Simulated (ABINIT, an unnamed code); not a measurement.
# Excitons of RbCl (Pm-3m): kernels and approximations, part 2 of 3

Wanted: excitons and ε₂ of RbCl (Pm-3m), with cost.

ABINIT 10.8.3.22 (patched build) and the unnamed code; LDA and many-body steps on it, plane waves. Known limits of the many-body steps: not at the basis limit; no spin-orbit coupling; coarse k mesh; bindings not settled in the k mesh.

So far. Step 5 (Excitons): The lowest state lies at 5.837 eV, 1.534 eV under the direct gap. Step 6 (Triplet (no exchange term)): The lowest triplet lies at 5.720 eV; without spin-orbit coupling triplets are dark, so no spectrum is read.

### 7. Beyond Tamm-Dancoff

Level of this step: Bethe-Salpeter equation on LDA with a scissors shift, plane waves, norm-conserving pseudopotentials (ABINIT).

Contents of run.abi:

```
acell 3*1.0 Angstrom
rprim 
  3.935970510000 0.000000000000 0.000000000000
  0.000000000000 3.935970510000 0.000000000000
  0.000000000000 0.000000000000 3.935970510000
ntypat 2
znucl 37 17
natom 2
typat 1 2
xred 
  0.000000000000 0.000000000000 0.000000000000
  0.500000000000 0.500000000000 0.500000000000
pp_dirpath "pseudos"
pseudos "Rb.upf, Cl.upf"
ecut 24
ngkpt 2 2 2
nshiftk 1
shiftk 0 0 0
kptopt 1
chksymbreak 0
istwfk *1
occopt 1
irdwfk 1
optdriver 99
bs_calctype 1
mbpt_sciss 2.751 eV
bs_loband 6
nband 11
bs_exchange_term 1
bs_coulomb_term 11
bs_coupling 1
bs_algorithm 1
bs_freq_mesh 0 11 0.1 eV
zcut 0.15 eV
ecuteps 3.6
ecutwfn 12
inclvkb 2
irdscr 1
indata_prefix "in"
outdata_prefix "out"
tmpdata_prefix "tmp"
```

The run is started by

```bash
abinit run.abi > log
```

Numbers of over 12 decimals in the logs are rounded to 6 here.

The log of the run:

```text
.Version 10.8.3.22 of ABINIT. v10.8.2 released Aug 2026.

 Symmetries : space group Pm -3 m (#221); Bravais cP (primitive cubic)
[... echo of the input left out ...]
== DATASET  1 ==================================================================
-   mpi_nproc: 1, omp_nthreads: -1 (-1 if OMP is not activated)

--- !DatasetInfo
iteration_state: {dtset: 1, }
dimensions: {natom: 2, nkpt: 4, mband: 11, nsppol: 1, nspinor: 1, nspden: 1, mpw: 840, }
cutoff_energies: {ecut:  12.0, pawecutdg:  -1.0, }
electrons: {nelect:   1.60000000E+01, charge:   0.00000000E+00, occopt:   1.00000000E+00, tsmear:   1.00000000E-02, }

 Exciton: Calculation of dielectric properties by solving the Bethe-Salpeter equation
 in frequency domain and reciprocal space on a transitions basis set.
 Based on a program developed by L. Reining, V. Olevano, F. Sottile,
 S. Albrecht, and G. Onida. Incorporated in ABINIT by M. Giantomassi.

.Using double precision arithmetic ; gwpc =  8

[... cell and pseudopotentials left out ...]
--------------------------------------------------------------------------------

 ==== K-mesh for the wavefunctions ====
 Number of points in the irreducible wedge :     4
[... list of points left out ...]
 Together with 48 symmetry operations and time-reversal symmetry
 yields     8 points in the full Brillouin Zone.

 ==== Q-mesh for the screening function ====
 Number of points in the irreducible wedge :     4
[... list of points left out ...]
 Together with 48 symmetry operations and time-reversal symmetry
 yields     8 points in the full Brillouin Zone.

 vcoul_init : cutoff-mode = AUXILIARY_FUNCTION
 q-points for optical limit:   1
     1)      0.000010    0.000020    0.000030
 setmesh: FFT mesh size selected  =    18x   18x   18
[...]
q = (  0.000000  0.000000  1.183780) [r.l.u.]
 q = (  1.183780  0.000000  0.000000) [r.l.u.]
 q = (  0.000000  1.183780  0.000000) [r.l.u.]
 q = (  0.000000  0.000000  1.183780) [r.l.u.]
 Number of electrons calculated from density =   15.9957; Expected =   16.0000
 average of density, n =  0.038873
 r_s =    1.8313
 omega_plasma =   19.0187 [eV]

. Writing resonant excitonic Hamiltonian on file out_BSR; file size=   0.00 [Gb].
. Writing coupling excitonic Hamiltonian on file out_BSC; file size=   0.00 [Gb].
. Direct diagonalization of the full excitonic Hamiltonian, Matrix size= 144
. Using LAPACK sequential version to solve FHv = ev with H positive definite.
 First excitonic eigenvalue:    5.84 [eV].
 Last  excitonic eigenvalue:   12.07 [eV].

 GW  direct gap       7.37  0.00 [eV]
 EXC direct gap       5.84  0.00 [eV]
 EXC binding energy   1.53  0.00 [eV]

 Excitonic eigenvalues up to the GW energy gap [eV]
 73 (  5.84  0.00)
 74 (  5.84  0.00)
 75 (  5.84  0.00)
[...]
83 (  7.31  0.00)
 84 (  7.31  0.00)

 Macroscopic dielectric function:
 omega [eV] <KS_RPA_nlf>  <GW_RPA_nlf>  <BSE>
   0.0000   2.4689   0.0000   2.0240   0.0000   2.2591   0.0000
   0.1000   2.4693   0.0012   2.0241   0.0004   2.2594   0.0008
   0.2000   2.4705   0.0024   2.0245   0.0007   2.2602   0.0016
[...]
0.8000   2.4950   0.0101   2.0320   0.0030   2.2761   0.0065
   0.9000   2.5022   0.0115   2.0342   0.0034   2.2807   0.0073

 Writing KS-RPA macroscopic dielectric function without local fields to file: out_RPA_NLF_MDF
 Writing GW-RPA macroscopic dielectric function without local fields to file: out_GW_NLF_MDF
 Writing EXC Macroscopic dielectric function to file: out_EXC_MDF

== END DATASET(S) ==============================================================
================================================================================

 -outvars: echo values of variables after computation  --------
           etotal      0.0000000000E+00
            nband          11
             nkpt           4
          spgroup         221
 [... the other variables as echoed above ...]

 Calculation completed.
```

The job ended (1 MPI rank of Arm Neoverse V1, shared host).

Numbers from this step:

```yaml
direct_gap_of_the_transition_levels: 7.371 eV
transitions_in_the_window: 72
lowest_state: 5.84 eV
binding_of_the_lowest_state_below_the_direct_gap: 1.531 eV
coulomb_term_of_one_mesh_cell: 1.682 eV
```

The binding is 0.91 times the screened Coulomb term of one mesh cell (1.68 eV), so it is not shown settled.

The lowest state lies at 5.840 eV, 1.531 eV under the direct gap.

The ε₂ has structure finer than the step of the table below, so its rows give means over 0.5 eV, whole bins alone (the curve runs from 0 to 10.9 eV). Peaks (eV: height): BSE 5.80: 9.61, 7.30: 4.67, 8.10: 8.14; no electron-hole interaction 7.40: 6.17, 9.40: 11.8; Kohn-Sham, no shift 4.60: 6.27, 6.70: 11.5, 8.20: 4.36, 9.50: 2.53, 10.60: 2.23.

Mean over the three Cartesian directions of q; broadening 0.15 eV; transition window only. Limits: finite bands, cutoff and mesh; no spin-orbit coupling; coarse k mesh; exciton not shown settled in the k mesh. The ε₂ by photon energy; means over each step:

| photon energy (eV) | BSE | no electron-hole interaction | Kohn-Sham, no shift |
| --- | --- | --- | --- |
| 0.5 | 0.00401 | 0.00189 | 0.00615 |
| 1.0 | 0.00824 | 0.00384 | 0.0130 |
| 1.5 | 0.0132 | 0.00599 | 0.0213 |
| 2.0 | 0.0193 | 0.00840 | 0.0328 |
| 2.5 | 0.0273 | 0.0112 | 0.0503 |
| 3.0 | 0.0389 | 0.0147 | 0.0820 |
| 3.5 | 0.0571 | 0.0191 | 0.157 |
| 4.0 | 0.0898 | 0.0250 | 0.479 |
| 4.5 | 0.161 | 0.0334 | 3.56 |
| 5.0 | 0.394 | 0.0463 | 1.44 |
| 5.5 | 2.62 | 0.0685 | 0.701 |
| 6.0 | 5.31 | 0.114 | 2.50 |
| 6.5 | 0.855 | 0.252 | 6.53 |
| 7.0 | 1.64 | 1.41 | 3.46 |
| 7.5 | 3.21 | 3.54 | 1.24 |
| 8.0 | 6.20 | 0.681 | 2.37 |
| 8.5 | 1.67 | 1.45 | 2.17 |
| 9.0 | 0.563 | 3.32 | 0.849 |
| 9.5 | 0.738 | 7.30 | 1.62 |
| 10.0 | 1.000 | 1.47 | 0.511 |
| 10.5 | 0.794 | 1.29 | 1.37 |

### 8. RPA with local fields (no direct term)

Edit run.abi of step 7 so:

```diff
@@ -27,8 +27,8 @@
 bs_loband 6
-nband 11
+nband 12
 bs_exchange_term 1
-bs_coulomb_term 11
-bs_coupling 1
-bs_algorithm 1
-bs_freq_mesh 0 11 0.1 eV
+bs_coulomb_term 0
+bs_coupling 0
+bs_algorithm 2
+bs_freq_mesh 0 13 0.1 eV
 zcut 0.15 eV
@@ -38,2 +38,4 @@
 irdscr 1
+bs_haydock_niter 300
+bs_haydock_tol -0.02 0
 indata_prefix "in"
```

The run is started by

```bash
abinit run.abi > log
```

The log of the run:

```text
.Version 10.8.3.22 of ABINIT. v10.8.2 released Aug 2026.

 Symmetries : space group Pm -3 m (#221); Bravais cP (primitive cubic)
[... echo of the input left out ...]
== DATASET  1 ==================================================================
-   mpi_nproc: 1, omp_nthreads: -1 (-1 if OMP is not activated)

--- !DatasetInfo
iteration_state: {dtset: 1, }
dimensions: {natom: 2, nkpt: 4, mband: 12, nsppol: 1, nspinor: 1, nspden: 1, mpw: 840, }
cutoff_energies: {ecut:  12.0, pawecutdg:  -1.0, }
[...]
0.1000   2.7895   0.0013   2.2726   0.0004   2.2005   0.0004
   0.2000   2.7908   0.0026   2.2730   0.0008   2.2008   0.0007
[...]
0.8000   2.8175   0.0109   2.2816   0.0034   2.2083   0.0030
   0.9000   2.8253   0.0124   2.2840   0.0039   2.2104   0.0034

== END DATASET(S) ==============================================================
================================================================================

 -outvars: echo values of variables after computation  --------
           etotal      0.0000000000E+00
            nband          12
             nkpt           4
          spgroup         221
 [... the other variables as echoed above ...]

 Calculation completed.
```

Numbers from this step:

* direct gap of the transition levels: 7.371 eV
* transitions in the window: 96

### 9. Dielectric constant by perturbation theory

This step: unnamed code; DFT, LDA, linear response to an electric field, plane waves, PAW.

The response to a uniform field gives ε∞, a yardstick for the screening that GW builds on its mesh.

Contents of input.yaml:

```yaml
crystal:
  lattice:
    - [3.93597051, 0.0, 0.0]
    - [0.0, 3.93597051, 0.0]
    - [0.0, 0.0, 3.93597051]
  atoms:
    - { symbol: Rb, position: [0.0, 0.0, 0.0] }
    - { symbol: Cl, position: [0.5, 0.5, 0.5] }
kpoints:
  mp_grid: { grid: [6, 6, 6] }
hamiltonian:
  xc: lda
scf:
  occupations: { method: fixed }
dielectric: {}
```

The run is started by

```bash
dft run input.yaml --threads 1 --pin off --max-ram 1382MiB --backend cpu --events-out ev --progress --plain --runs-dir out
```

The log of the run:

```text
Engine: dft, aarch64-unknown-linux-gnu
Pseudopotentials: kind: paw
Pseudopotential: Rb, paw, valence charge 9, recommended cutoff 420 eV (normal), Rb.paw
Pseudopotential: Cl, paw, valence charge 7, recommended cutoff 420 eV (normal), Cl.paw
Functional definition: SPW92
  exchange = slater_x
  correlation = pw_c
Crystal: 2 atoms, lattice volume = 60.976 Å³
[...]
site 0:
         1.23331    0.00000    0.00000
        -0.00000    1.23331    0.00000
        -0.00000    0.00000    1.23331
    site 1:
        -1.23331   -0.00000    0.00000
         0.00000   -1.23331    0.00000
         0.00000    0.00000   -1.23331
  Z* charge neutrality: 1.219e-3 e pre-enforcement
  solved inside a basis spanned on kpoints, on 6×6×6 k-points, its susceptibility summed on 10×10×10: ε∞ is read to err by 5.6e-3, Z* by 1.0e-2 e (field_mesh: kpoints solves on kpoints); Z* is corrected for what the basis lacks
[key lines of the parts left out:]
SCF converged after 7 iterations
Free energy (F): -4218.695969 eV
Fermi energy:    2.342956 eV
```

Wall time 14 s (1 thread); peak memory 0.37 GiB.

The field response gives a mean ε∞ of 2.73, which the model screening below takes as its input.

### 10. Model screening

This step: ABINIT 10.8.3.22 (patched build); Bethe-Salpeter equation on LDA with a scissors shift, plane waves, norm-conserving pseudopotentials.

Edit run.abi of step 8 so:

```diff
@@ -29,3 +29,3 @@
 bs_exchange_term 1
-bs_coulomb_term 0
+bs_coulomb_term 21
 bs_coupling 0
@@ -37,3 +37,4 @@
 inclvkb 2
-irdscr 1
+mdf_epsinf 2.73
+irdden 1
 bs_haydock_niter 300
```

The run is started by

```bash
abinit run.abi > log
```

The log of the run:

```text
.Version 10.8.3.22 of ABINIT. v10.8.2 released Aug 2026.

 Symmetries : space group Pm -3 m (#221); Bravais cP (primitive cubic)
[... echo of the input left out ...]
== DATASET  1 ==================================================================
-   mpi_nproc: 1, omp_nthreads: -1 (-1 if OMP is not activated)

--- !DatasetInfo
iteration_state: {dtset: 1, }
dimensions: {natom: 2, nkpt: 4, mband: 12, nsppol: 1, nspinor: 1, nspden: 1, mpw: 840, }
cutoff_energies: {ecut:  12.0, pawecutdg:  -1.0, }
[...]
0.1000   2.7895   0.0013   2.2726   0.0004   2.6016   0.0009
   0.2000   2.7908   0.0026   2.2730   0.0008   2.6025   0.0018
[...]
0.8000   2.8175   0.0109   2.2816   0.0034   2.6211   0.0076
   0.9000   2.8253   0.0124   2.2840   0.0039   2.6264   0.0086

== END DATASET(S) ==============================================================
================================================================================

 -outvars: echo values of variables after computation  --------
           etotal      0.0000000000E+00
            nband          12
             nkpt           4
          spgroup         221
 [... the other variables as echoed above ...]

 Calculation completed.
```

Numbers from this step:

```
direct gap of the transition levels : 7.371 eV
transitions in the window           : 96
Coulomb term of one mesh cell       : 1.903 eV
```

### 11. Empty states on the mesh, 4×4×4 mesh, 22 bands

This step: DFT, LDA, plane waves, norm-conserving pseudopotentials.

Contents of run.abi:

```
acell 3*1.0 Angstrom
rprim 
  3.935970510000 0.000000000000 0.000000000000
  0.000000000000 3.935970510000 0.000000000000
  0.000000000000 0.000000000000 3.935970510000
ntypat 2
znucl 37 17
natom 2
typat 1 2
xred 
  0.000000000000 0.000000000000 0.000000000000
  0.500000000000 0.500000000000 0.500000000000
pp_dirpath "pseudos"
pseudos "Rb.upf, Cl.upf"
ecut 24
ngkpt 4 4 4
nshiftk 1
shiftk 0.11 0.21 0.31
kptopt 3
chksymbreak 0
iscf -2
irdden 1
istwfk *1
nband 22
nbdbuf 4
tolwfr 1e-09
nstep 60
prtvol 0
indata_prefix "in"
outdata_prefix "out"
tmpdata_prefix "tmp"
```

The run is started by

```bash
abinit run.abi > log
```

The log of the run:

```text
.Version 10.8.3.22 of ABINIT. v10.8.2 released Aug 2026.

 Symmetries : space group Pm -3 m (#221); Bravais cP (primitive cubic)
[... echo of the input left out ...]
== DATASET  1 ==================================================================
-   mpi_nproc: 1, omp_nthreads: -1 (-1 if OMP is not activated)

--- !DatasetInfo
iteration_state: {dtset: 1, }
dimensions: {natom: 2, nkpt: 64, mband: 22, nsppol: 1, nspinor: 1, nspden: 1, mpw: 2327, }
cutoff_energies: {ecut:  24.0, pawecutdg:  -1.0, }
[...]
-0.91661   -0.47002   -0.32615   -0.32544   -0.32496   -0.02570   -0.02200   -0.02116
   0.15844    0.20512    0.20769    0.37557    0.37709    0.38646    0.47209    0.48374
   0.52328    0.54121    0.56104    0.61702    0.62646    0.63942
 prteigrs : prtvol=0 or 1, do not print more k-points.

== END DATASET(S) ==============================================================
================================================================================

 -outvars: echo values of variables after computation  --------
            nband          22
             nkpt          64
          spgroup         221
 [... the other variables as echoed above ...]

 Calculation completed.
```

Hardware: 1 MPI rank.

This step gave:

| Property | Result |
| --- | --- |
| gap | 4.802 eV |
| k of the valence top | 0.0275, -0.4475, -0.4225 |
| k of the conduction bottom | 0.0275, 0.0525, 0.0775 |
| least direct gap | 4.887 eV |
| k points computed | 64 |
| lowest point of the top converged band, above the valence top | 13.45 eV |

On this mesh the gap is 4.802 eV.

### 12. Denser, shifted k mesh (4×4×4)

This step: Bethe-Salpeter equation on LDA with a scissors shift, plane waves, norm-conserving pseudopotentials.

Edit run.abi of step 11 so:

```diff
@@ -20,10 +20,23 @@
 chksymbreak 0
-iscf -2
+istwfk *1
+occopt 1
+irdwfk 1
+optdriver 99
+bs_calctype 1
+mbpt_sciss 2.751 eV
+bs_loband 6
+nband 14
+bs_exchange_term 1
+bs_coulomb_term 21
+bs_coupling 0
+bs_algorithm 2
+bs_freq_mesh 0 14 0.1 eV
+zcut 0.15 eV
+ecuteps 3
+ecutwfn 12
+inclvkb 2
+mdf_epsinf 2.73
 irdden 1
-istwfk *1
-nband 22
-nbdbuf 4
-tolwfr 1e-09
-nstep 60
-prtvol 0
+bs_haydock_niter 300
+bs_haydock_tol -0.02 0
 indata_prefix "in"
```

The run is started by

```bash
abinit run.abi > log
```

The log of the run:

```text
.Version 10.8.3.22 of ABINIT. v10.8.2 released Aug 2026.

 Symmetries : space group Pm -3 m (#221); Bravais cP (primitive cubic)
[... echo of the input left out ...]
== DATASET  1 ==================================================================
-   mpi_nproc: 1, omp_nthreads: -1 (-1 if OMP is not activated)

--- !DatasetInfo
iteration_state: {dtset: 1, }
dimensions: {natom: 2, nkpt: 64, mband: 14, nsppol: 1, nspinor: 1, nspden: 1, mpw: 829, }
cutoff_energies: {ecut:  12.0, pawecutdg:  -1.0, }
[...]
0.1000   2.3158   0.0007   1.9777   0.0003   2.1665   0.0005
   0.2000   2.3165   0.0013   1.9780   0.0005   2.1670   0.0009
[...]
0.8000   2.3299   0.0054   1.9831   0.0021   2.1763   0.0038
   0.9000   2.3337   0.0061   1.9846   0.0024   2.1790   0.0043

== END DATASET(S) ==============================================================
================================================================================

 -outvars: echo values of variables after computation  --------
           etotal      0.0000000000E+00
            nband          14
             nkpt          64
          spgroup         221
 [... the other variables as echoed above ...]

 Calculation completed.
```

Hardware: 1 MPI rank.

This step gave:

- direct gap of the transition levels: 7.638 eV
- transitions in the window: 1152
- Coulomb term of one mesh cell: 0.9514 eV

### 13. Empty states on the mesh, 4×4×4 mesh, 22 bands

This step: DFT, LDA, plane waves, norm-conserving pseudopotentials.

Edit run.abi of step 12 so:

```diff
@@ -20,23 +20,10 @@
 chksymbreak 0
+iscf -2
+irdden 1
 istwfk *1
-occopt 1
-irdwfk 1
-optdriver 99
-bs_calctype 1
-mbpt_sciss 2.751 eV
-bs_loband 6
-nband 14
-bs_exchange_term 1
-bs_coulomb_term 21
-bs_coupling 0
-bs_algorithm 2
-bs_freq_mesh 0 14 0.1 eV
-zcut 0.15 eV
-ecuteps 3
-ecutwfn 12
-inclvkb 2
-mdf_epsinf 2.73
-irdden 1
-bs_haydock_niter 300
-bs_haydock_tol -0.02 0
+nband 22
+nbdbuf 4
+tolwfr 1e-09
+nstep 60
+prtvol 0
 indata_prefix "in"
```

The run is started by

```bash
abinit run.abi > log
```

The log of the run:

```text
.Version 10.8.3.22 of ABINIT. v10.8.2 released Aug 2026.

 Symmetries : space group Pm -3 m (#221); Bravais cP (primitive cubic)
[... echo of the input left out ...]
== DATASET  1 ==================================================================
-   mpi_nproc: 1, omp_nthreads: -1 (-1 if OMP is not activated)

--- !DatasetInfo
iteration_state: {dtset: 1, }
dimensions: {natom: 2, nkpt: 64, mband: 22, nsppol: 1, nspinor: 1, nspden: 1, mpw: 2327, }
cutoff_energies: {ecut:  24.0, pawecutdg:  -1.0, }
[...]
-0.91661   -0.47002   -0.32615   -0.32544   -0.32496   -0.02570   -0.02200   -0.02116
   0.15844    0.20512    0.20769    0.37557    0.37709    0.38646    0.47209    0.48374
   0.52328    0.54121    0.56104    0.61702    0.62646    0.63942
 prteigrs : prtvol=0 or 1, do not print more k-points.

== END DATASET(S) ==============================================================
================================================================================

 -outvars: echo values of variables after computation  --------
            nband          22
             nkpt          64
          spgroup         221
 [... the other variables as echoed above ...]

 Calculation completed.
```

Numbers from this step:

```yaml
gap: 4.802 eV
k_of_the_valence_top: 0.0275, -0.4475, -0.4225
k_of_the_conduction_bottom: 0.0275, 0.0525, 0.0775
least_direct_gap: 4.887 eV
k_points_computed: 64
lowest_point_of_the_top_converged_band_above_the_valence_top: 13.45 eV
```

On this mesh the gap is 4.802 eV.

(Continued in part 3 of 3.)

[Paths, hosts, dates, memory and timing lines, banners, echoed tables and standing remarks are left out of the program output.]

[Logs are printed without paths, hosts, clocks, repeated set-up lines and the standing remarks that a program may print on its own settings, such as how far it seeks lower states.]

[Runs of the session that timed out or met a known fault of the program may be left out.]

[Hosts, paths, dates, database ids (printed as entryN), source tags and the programs' standing remarks are cut or masked in the printed files.]

[G0W0 gaps are taken among the corrected bands and points alone; a level outside them can change the order at an edge.]

[Where the unnamed code stands beside ABINIT at settings called matched, ABINIT's density can come from a denser mesh and the files from another edition; pairs whose starting gaps differed by over 0.03 eV were left out, so agreement reads better than it is.]
